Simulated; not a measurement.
# V_F (−1) in a 64-atom cell of InF3 (R-3c)

Wanted: the geometry of V_F at charge −1 in InF3 (R-3c), and the states that it brings. We take a cell of 64 host atoms with 1 F taken out.

Program: an electronic-structure code. Level of theory: plane-wave PAW DFT, PBEsol; relaxation and single points of a defect supercell at fixed charge in a uniform background. Results are calculated unless marked as measured.

Report form: the programs' logs are mostly left out.

## (1) Starting point

The cell holds 63 atoms: 16 In and 47 F. Its edges and angles: a = 11.500 Å, b = 11.500 Å, c = 11.500 Å, α = 55.9°, β = 55.9°, γ = 55.9°. It derives from InF3 (space group R-3c). Nearest the centre at fractional (0.313, 0.437, 0.625): In10 at 2.08 Å, In56 at 2.08 Å, F18 at 2.93 Å, F12 at 2.93 Å, F11 at 2.93 Å, F35 at 2.93 Å, F15 at 2.95 Å, F29 at 2.95 Å. The cell carries charge −1.

As a file:

```xyz
63
Lattice="5.3935 3.1140 9.6680 -5.3935 3.1140 9.6680 0.0000 -6.2279 9.6680" Properties=species:S:1:pos:R:3 pbc="T T T"
In    0.0000    0.0000    0.0000
In    0.0000    0.0000    7.2510
F     1.6810   -0.2024    8.4595
F    -1.0158   -1.3546    8.4595
F     0.6652   -1.5570    6.0425
F     1.0158    1.3546    6.0425
F    -1.6810    0.2024    6.0425
F    -0.6652    1.5570    8.4595
In    0.0000   -3.1140    4.8340
In    0.0000   -3.1140   12.0850
F     1.6810   -3.3163   13.2935
F    -1.0158   -4.4686   13.2935
F     0.6652   -4.6709   10.8765
F     1.0158   -1.7594   10.8765
F    -1.6810   -2.9116   10.8765
In   -2.6968    1.5570    4.8340
In   -2.6968    1.5570   12.0850
F    -1.0158    1.3546   13.2935
F    -3.7125    0.2024   13.2935
F    -2.0315    0.0000   10.8765
F    -1.6810    2.9116   10.8765
F    -4.3778    1.7594   10.8765
F    -3.3620    3.1140   13.2935
In   -2.6968   -1.5570    9.6680
In   -2.6968   -1.5570   16.9190
F    -1.0158   -1.7594   18.1275
F    -3.7125   -2.9116   18.1275
F    -2.0315   -3.1140   15.7105
F    -1.6810   -0.2024   15.7105
F    -4.3778   -1.3546   15.7105
F    -3.3620    0.0000   18.1275
In    2.6968    1.5570    4.8340
In    2.6968    1.5570   12.0850
F     4.3778    1.3546   13.2935
F     1.6810    0.2024   13.2935
F     3.3620    0.0000   10.8765
F     3.7125    2.9116   10.8765
F     1.0158    1.7594   10.8765
F     2.0315    3.1140   13.2935
In    2.6968   -1.5570    9.6680
In    2.6968   -1.5570   16.9190
F     4.3778   -1.7594   18.1275
F     1.6810   -2.9116   18.1275
F     3.3620   -3.1140   15.7105
F     3.7125   -0.2024   15.7105
F     1.0158   -1.3546   15.7105
F     2.0315    0.0000   18.1275
In    0.0000    3.1140    9.6680
In    0.0000    3.1140   16.9190
F     1.6810    2.9116   18.1275
F    -1.0158    1.7594   18.1275
F     0.6652    1.5570   15.7105
F     1.0158    4.4686   15.7105
F    -1.6810    3.3163   15.7105
F    -0.6652    4.6709   18.1275
In    0.0000    0.0000   14.5020
In    0.0000    0.0000   21.7530
F     1.6810   -0.2024   22.9615
F    -1.0158   -1.3546   22.9615
F     0.6652   -1.5570   20.5445
F     1.0158    1.3546   20.5445
F    -1.6810    0.2024   20.5445
F    -0.6652    1.5570   22.9615
```

Known beforehand: the electronic dielectric constant, (2.34, 2.34, 2.39), and the static one, (6.02, 6.02, 6.89), computed on the host (DFPT, PBEsol).

The cell's shortest repeat is 10.8 Å.

## (2) Geometry, PBEsol

Each atom starts 0.05 Å or so off its site in a random direction: a symmetric start keeps its symmetry, and would miss off-centre moves and Jahn–Teller distortions. Forces are taken at one point at (¼, ¼, ¼). The cell holds 1 electron more than the neutral one, with a uniform background that keeps it neutral on the whole.

Contents of qm1.relax/input.yaml:

```yaml
crystal:
  lattice:
    - [2.69676967, 1.5569807, 4.83400227]
    - [-2.69676967, 1.5569807, 4.83400227]
    - [0.0, -3.11396139, 4.83400227]
  atoms:
    - { symbol: In, position: [0.0, 0.0, 0.0] }
    - { symbol: In, position: [0.5, 0.5, 0.5] }
    - { symbol: F, position: [0.87334069, 0.25, 0.62665931] }
    - { symbol: F, position: [0.25, 0.62665931, 0.87334069] }
    - { symbol: F, position: [0.37334069, 0.12665931, 0.75] }
    - { symbol: F, position: [0.75, 0.37334069, 0.12665931] }
    - { symbol: F, position: [0.12665931, 0.75, 0.37334069] }
    - { symbol: F, position: [0.62665931, 0.87334069, 0.25] }
  supercell: [2, 2, 2]
  defects: [{ vacancy: 15 }]
total_charge: -1
basis:
  ecutwfc: 420
  xc_grid: 2
hamiltonian:
  xc: pbesol
kpoints:
  mp_grid: { grid: [1, 1, 1], shift: [0.25, 0.25, 0.25] }
scf:
  occupations: { method: fixed }
  max_iter: 60
output:
  forces: true
  charged_corrections: { epsilon: [2.34, 2.34, 2.39], static_epsilon: [6.02, 6.02, 6.89] }
relax:
  f_tol: 0.01
  max_steps: 80
  random_displacement: { amplitude: 0.05, seed: 7769 }
checkpoint:
  write: "../qm1.relax.run"
  compress: false
  write_wavefunctions: true
  write_every: 100000
```

Started as:

```console
dft run input.yaml --threads 4 --pin off --max-ram 6594MiB --backend cpu --events-out ev --progress --plain --runs-dir out
```

It took 1.7 min on 4 threads of Intel Xeon Platinum 8488C (Sapphire Rapids), shared host; peak memory 2.1 GiB; 6.1 min of CPU time.

Relaxation path:

```tsv
step	energy less that of the first step (eV)	largest force component (eV/Å)
1	0.0000	1.4795
2	-0.7246	0.5372
3	-0.9586	0.3775
4	-1.0626	0.4104
5	-1.1451	0.2180
6	-1.1911	0.1422
7	-1.1971	0.0941
8	-1.2013	0.0400
9	-1.2038	0.0049
10	-1.2038	0.0049
```

The atoms that moved most (Å, from the sites as typed, ahead of the random displacement, the mean shift of all atoms taken out):

```tsv
atom	dx	dy	dz	length
In56	-0.066	-0.386	-0.282	0.482
In10	-0.067	0.386	0.282	0.482
F52	-0.250	-0.190	-0.117	0.335
F13	-0.249	0.190	0.117	0.334
F55	0.246	0.000	0.000	0.246
F29	-0.064	-0.139	-0.148	0.213
F15	-0.064	0.139	0.147	0.212
F27	0.041	0.117	0.128	0.178
```

The largest force component ends at 0.0049 eV/Å, within the tolerance of 0.01 eV/Å. The energy fell by 1.20 eV, counted from the randomly displaced start.

Neighbours of the ideal centre at the end:

```tsv
atom	distance (Å)
In56	1.605
In10	1.616
F29	2.785
F15	2.795
F18	2.827
F12	2.838
F46	2.971
F14	2.976
F35	3.029
F11	3.035
```

## (3) Levels and charges at this geometry

The relaxed structure is kept and the sampling changed to a 2×2×2 shifted mesh. This run also reports how far each state near the gap is spread.

The sampling is now a 2×2×2 shifted mesh.

Contents of qm1.point/input.yaml:

```yaml
crystal:
  checkpoint: "../qm1.relax.run"
  host: checkpoint
total_charge: -1
basis:
  ecutwfc: 420
  xc_grid: 2
hamiltonian:
  xc: pbesol
kpoints:
  mp_grid: { grid: [2, 2, 2], shift: [0.5, 0.5, 0.5] }
scf:
  occupations: { method: fermi_dirac, width: 0.01 }
  max_iter: 60
output:
  forces: true
  eigenvalues: true
  charged_corrections:
    epsilon: [2.34, 2.34, 2.39]
    static_epsilon: [6.02, 6.02, 6.89]
    defect_position: [0.302145, 0.447855, 0.625]
  eigenstates: { localisation: true }
  populations: true
  band_densities: [{ bands: [v1, v1] }, { bands: [c1, c1] }]
  write_density: true
  write_potential: true
  volumetric_format: npy
  elf: true
checkpoint:
  read: "../qm1.relax.run"
  write: "../qm1.point.run"
  compress: false
  write_wavefunctions: false
  write_every: 100000
```

Run time: 70 s. Hardware: 4 threads; peak memory 5.2 GiB; 4.2 min of CPU time.

Under PBEsol at a 2×2×2 shifted mesh the largest force component on this structure is 0.17 eV/Å, so it isn't at rest in these settings.

From eigenstates.tsv, first k-point; energies on the run's zero. The participation number counts the atoms that a state is spread over, of 63; bands count from 0.

```tsv
spin	band	energy (eV)	occupation	participation	largest share on	share
both	263	1.002	2.00	2.0	F55	0.71
both	264	1.309	2.00	3.4	F13	0.39
both	265	1.327	2.00	3.3	F52	0.39
both	266	1.345	2.00	3.7	F13	0.37
both	267	1.359	2.00	3.5	F52	0.38
both	268	3.708	2.00	6.9	In10	0.25
both	269	5.524	0.00	52.6	In10	0.04
both	270	6.591	0.00	47.4	In10	0.05
both	271	6.977	0.00	20.7	In10	0.13
both	272	7.328	0.00	34.7	In24	0.08
both	273	7.341	0.00	31.2	In49	0.08
```

Under PBEsol at the first k-point of a 2×2×2 shifted mesh, the highest filled state is spread over 7 of 63 atoms, and the lowest empty one, 1.82 eV above it, is spread over 53 of 63 atoms.

Löwdin populations of the atoms near the centre, and their excess over far atoms of the same element, which can also hold differences between inequivalent host sites (the log counts sites from 0):

```tsv
atom	distance from the centre (Å)	electrons	excess
In56	1.60	11.968	0.437
In10	1.62	11.968	0.437
F29	2.78	7.466	0.000
F15	2.80	7.466	0.000
F18	2.83	7.467	0.000
F12	2.84	7.467	0.000
F46	2.97	7.469	0.002
F14	2.98	7.469	0.002
```

Smooth density of the highest filled band in the ac plane at fractional y = 0.437, through the centre, with atoms of F and In within 0.45 Å of it.

Values in Å⁻³, 13 rows by 16 columns, each cell a mean:
```
0.00 0.00 0.00 0.00 0.00 0.00 0.00 0.00 0.00 0.00 0.00 0.00 0.00 0.00 0.00 0.00
0.00 0.00 0.00 0.00 0.00 0.00 0.00 0.00 0.00 0.00 0.00 0.00 0.00 0.00 0.00 0.00
0.00 0.00 0.00 0.01 0.01 0.00 0.00 0.00 0.00 0.00 0.00 0.00 0.00 0.00 0.00 0.00
0.00 0.00 0.01 0.04 0.05 0.04 0.01 0.00 0.00 0.00 0.00 0.00 0.00 0.00 0.00 0.00
0.01 0.02 0.01 0.04 0.10 0.12 0.08 0.03 0.01 0.00 0.00 0.00 0.00 0.01 0.00 0.00
0.00 0.00 0.00 0.01 0.05 0.11 0.09 0.03 0.02 0.00 0.00 0.00 0.00 0.00 0.00 0.00
0.00 0.00 0.00 0.00 0.01 0.03 0.05 0.05 0.02 0.00 0.00 0.00 0.00 0.00 0.00 0.00
0.00 0.00 0.00 0.00 0.00 0.00 0.01 0.01 0.01 0.00 0.00 0.00 0.00 0.00 0.00 0.00
0.00 0.00 0.00 0.00 0.00 0.00 0.00 0.00 0.00 0.00 0.00 0.00 0.00 0.00 0.00 0.00
0.00 0.00 0.00 0.00 0.00 0.00 0.00 0.00 0.00 0.00 0.00 0.00 0.00 0.00 0.00 0.00
0.00 0.00 0.00 0.00 0.00 0.00 0.00 0.00 0.00 0.00 0.00 0.00 0.00 0.00 0.00 0.00
0.00 0.00 0.00 0.00 0.00 0.00 0.00 0.00 0.00 0.00 0.00 0.00 0.00 0.01 0.00 0.00
0.00 0.00 0.00 0.00 0.00 0.00 0.00 0.00 0.00 0.00 0.00 0.00 0.00 0.00 0.00 0.00
```
Columns run along a (11.5 Å), rows up along c (11.5 Å). Atoms in or near the plane, at fractional coordinates: F at (0.31, 0.13), F at (0.07, 0.68), F at (0.81, 0.12), F at (0.81, 0.63), In at (0.46, 0.53).

Smooth density of the lowest empty band in the ac plane at fractional y = 0.437, through the centre, with atoms of F and In within 0.45 Å of it.

Ten even steps from '0' (0.01 × 1e-2 Å⁻³) to '9' (2.25 × 1e-2 Å⁻³), each cell a mean:
```
32222000000000123233210000000012
11111000000000001122210000000000
00000000000000000000000000000000
00000000000000000000000000000000
00000000000000000000000000000000
00000000000000000000000000000000
00000111110000000000000000000000
13100012222111001000000000100000
03310001223332110000000001930011
10000000123332111000000000550022
11100000011232100110000000000022
11221000000122210111000000000022
22221000000001222111000000000012
11111100000000011110000000000000
00000000000000000000000000000000
00000000000000000000000000000000
00000000000000000000000000000000
00000000000000000000000000000000
00000000000000000000000000000000
00000000010000000000000000000110
10000000149401210010000001830122
21000000016711232100000000770133
22210000000000232321000000010123
22321000000000232233200000000023
```
Columns run along a (11.5 Å), rows up along c (11.5 Å). Atoms in or near the plane, at fractional coordinates: F at (0.31, 0.13), F at (0.07, 0.68), F at (0.81, 0.12), F at (0.81, 0.63), In at (0.46, 0.53).

Electrostatic potential energy in the ac plane at fractional y = 0.437, through the centre, with atoms of F and In within 0.45 Å of it. With pseudopotentials it is smooth inside the atoms' cores, unlike the true potential.

Values in eV, 13 rows by 16 columns, each cell a mean:
```
-11 -11   4   9  10  10   9   4 -11 -13   3   9  10  10   9   4
  8   6   7   9  10  11  10  10   8   6   7   9  10  11  10  10
 10   9   8   9  10  10  10  10  10   9   9  10  10  10  10  11
 -3   5   7   6   8   8   8   8   2   8   8   8   3   9   9   9
-13 -18   7   5   6   5  -5  -6  -4   4   9   7 -23 -23   3   2
-22  -3   8   8   7   6 -15 -33 -20   4  10  10   5 -11  -1 -18
-27 -17   4   9   9   9   3 -17 -26  -4   8  10  10  10   8  -5
  2  -1   5   9  10  10   9   7   3   4   8  10  11  10  10   8
  9   8   8   9  10  11  10  10  10   9  10  10  11  11  10  10
  9   9   8   9  10  10  10  10   9   9   9  10  10  10  10  10
 -7   4   8   7 -12  -2   8   6  -8   3   8   7  -9   0   7   6
 -8   2   9   8 -12 -30  -3  -8  -8   2   9   8 -14 -30  -3  -9
-32 -12   6   9  10   5   4 -15 -31 -12   6   9   9   3   3 -16
```
Columns run along a (11.5 Å; values clipped at the 3rd and 97th percentile), rows up along c (11.5 Å). Atoms in or near the plane, at fractional coordinates: F at (0.31, 0.13), F at (0.07, 0.68), F at (0.81, 0.12), F at (0.81, 0.63), In at (0.46, 0.53).

## (4) One more run at this charge

The first relaxation is repeated from another random start, with a change in its input.

Contents of qm1.try0/input.yaml:

```yaml
crystal:
  lattice:
    - [2.69676967, 1.5569807, 4.83400227]
    - [-2.69676967, 1.5569807, 4.83400227]
    - [0.0, -3.11396139, 4.83400227]
  atoms:
    - { symbol: In, position: [0.0, 0.0, 0.0] }
    - { symbol: In, position: [0.5, 0.5, 0.5] }
    - { symbol: F, position: [0.87334069, 0.25, 0.62665931] }
    - { symbol: F, position: [0.25, 0.62665931, 0.87334069] }
    - { symbol: F, position: [0.37334069, 0.12665931, 0.75] }
    - { symbol: F, position: [0.75, 0.37334069, 0.12665931] }
    - { symbol: F, position: [0.12665931, 0.75, 0.37334069] }
    - { symbol: F, position: [0.62665931, 0.87334069, 0.25] }
  supercell: [2, 2, 2]
  defects: [{ vacancy: 15 }]
total_charge: -1
basis:
  ecutwfc: 420
  xc_grid: 2
hamiltonian:
  xc: pbesol
kpoints:
  mp_grid: { grid: [1, 1, 1], shift: [0.25, 0.25, 0.25] }
scf:
  occupations: { method: fermi_dirac, width: 0.01 }
  max_iter: 60
output:
  forces: true
  charged_corrections:
    epsilon: [2.34, 2.34, 2.39]
    static_epsilon: [6.02, 6.02, 6.89]
    defect_position: [0.302145, 0.447855, 0.625]
relax:
  f_tol: 0.01
  max_steps: 40
  random_displacement: { amplitude: 0.05, seed: 7869 }
magnetization:
  spin_polarized: true
  initial_magnetization: 2
```

The job ended after 3.4 min (4 threads; peak memory 3.5 GiB).

The change under test: free moment. Keys that steer the run, such as step limits, occupations and the start, can differ too, as the input shows.

Step by step:

```tsv
step	energy less that of the first step (eV)	largest force component (eV/Å)
1	0.0000	1.3574
2	-0.7826	0.5363
3	-0.9824	0.5163
4	-1.1597	0.4238
5	-1.2194	0.3371
6	-1.2733	0.1301
7	-1.2353	0.2388
8	-1.2841	0.0252
9	-1.2846	0.0078
```

Relaxation step 7 was tried and not accepted.

The atoms that moved most (Å, from the sites as typed, ahead of the random displacement, the mean shift of all atoms taken out):

```tsv
atom	dx	dy	dz	length
In10	-0.067	0.387	0.283	0.484
In56	-0.067	-0.386	-0.282	0.483
F13	-0.248	0.192	0.117	0.335
F52	-0.248	-0.191	-0.117	0.334
F55	0.245	0.000	0.000	0.245
F29	-0.066	-0.140	-0.149	0.215
F15	-0.066	0.140	0.149	0.215
F27	0.041	0.119	0.128	0.179
```

With the change (free moment) the relaxation ends 0.000 eV above the first, level with it.

From the caveats of place-levels on the PBEsol run of this state at a 2×2×2 shifted mesh, each cut to its opening words:

- charge −1: how wide its charge is, is not read beside other atoms or cores, and a band state would take no correction
- charge −1: its alignment with the host at atomic sites is doubtful: the mean over the far sites moves by -0.0857 eV from their farther parts to their nearer, more than [...]
- charge −1: its displacements don't fall off away from the defect: farther atoms stand 0.087 Å off the host's places

The relaxation ends 20 meV an atom lower than the displaced start, with a largest force component of 0.0078 eV/Å. The starting moments have collapsed: the run ends non-magnetic.

## (5) Results

| Property | Result |
| --- | --- |
| charge | −1 |
| total moment | none, the run has no spin polarisation |
| energy gained in the first finished relaxation of this state as set up | 1.20 eV, from the randomly displaced start |
| largest displacement from the ideal sites | 0.48 Å |
| atoms nearest to the centre | In 1.60, In 1.62, F 2.78, F 2.80, F 2.83, F 2.84 Å |
| correction by place-levels, image charge and alignment (PBEsol) | 0.34 eV |
| highest filled state at the first k-point | spread over 7 of 63 atoms |
| lowest empty state at the first k-point | 1.82 eV above it, spread over 53 of 63 atoms |

In words: At charge −1 the cell relaxes by 1.20 eV from its start (a figure that depends in part on that start) in its first finished relaxation; after the last one (PBEsol) atoms stand up to 0.48 Å from the ideal sites; at the first k-point the highest filled state is spread over 7 of 63 atoms and the lowest empty one lies 1.82 eV above it. place-levels (PBEsol) holds charge −1 at 0 μB, and puts (0/−1) at 3.63 eV (with band filling) (no change of the lowest state) above the valence top, with a gap of 4.17 eV. The energy fell by 1.204 eV from the randomly displaced start; against the sites as typed, In56 ends farthest off, by 0.48 Å, once the mean shift is taken out. With the change (free moment) the relaxation ends 0.000 eV above the first, level with it. Limits: PBEsol makes the gap too small and tends to spread out bound carriers; spin–orbit coupling, which can matter with heavy atoms, is left out; force components of up to 0.17 eV/Å remain in a run at the final settings.

[Logs are printed without paths, hosts, clocks, repeated set-up lines and the standing remarks that a program may print on its own settings, such as how far it seeks lower states.]

[Hosts, paths, dates, database ids (printed as entryN), source tags and the programs' standing remarks are cut or masked in the printed files.]

[A defect's name tells the site on which it was built; relaxed atoms can leave that site.]

[For some hosts the program warned that the k-mesh of the response run may be too coarse for force constants and the static dielectric constant; such warnings are not shown here.]
